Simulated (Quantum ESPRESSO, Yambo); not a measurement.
An input for Yambo 5.3.0 (AlP (F-43m)):

```
HF_and_locXC
gw0
dyson
ppa
em1d
rim_cut
RandQpts= 1000000
RandGvec= 1 RL
EXXRLvcs= 36 Ry
VXCRLvcs= 144 Ry
Chimod= "HARTREE"
% BndsRnXp
 1 | 174 |
%
NGsBlkXp= 15.5 Ry
% LongDrXp
 1 | 1 | 1 |
%
% GbndRnge
 1 | 174 |
%
DysSolver= "n"
ExtendOut
PPAPntXp= 27.21138 eV
% QPkrange
 1 | 8 | 1 | 8 |
%
GfnQPdb= "E < ./gw5_fix/ndb.QP"
XfnQPdb= "E < ./gw5_fix/ndb.QP"
```

```sh
OMP_NUM_THREADS=1 mpirun -n 4 yambo -F gw6.in -J gw6 -C gw6 > gw6.log
```

The stored states that it reads are on a 4×4×4 mesh. Symmetry: F-43m, No. 216, cubic system. The conventional cell has a = 5.473 Å, b = 5.473 Å, c = 5.473 Å, α = 90.00°, β = 90.00°, γ = 90.00°. Nearest to Al lie 4 P at 2.37 Å. P has 4 Al at 2.37 Å nearest. Farther neighbours are not listed.

How long will it take on 4 MPI ranks of Arm Neoverse V1, shared host, and how much memory?

It took 11 min; on shared hardware allow 5.6 min to 22 min. Peak host memory was 1.1 GiB.

The screening grows as filled bands × empty bands × pairs of k points, times the square of the screening basis for the matrix.

[Paths, hosts, dates, memory and timing lines, banners, echoed tables and standing remarks are left out of the program output.]

[Logs are printed without paths, hosts, clocks, repeated set-up lines and the standing remarks that a program may print on its own settings, such as how far it seeks lower states.]

[Runs of the session that timed out or met a known fault of the program may be left out.]

[Hosts, paths, dates, database ids (printed as entryN), source tags and the programs' standing remarks are cut or masked in the printed files.]

[This study's Quantum ESPRESSO runs used version 7.5.]
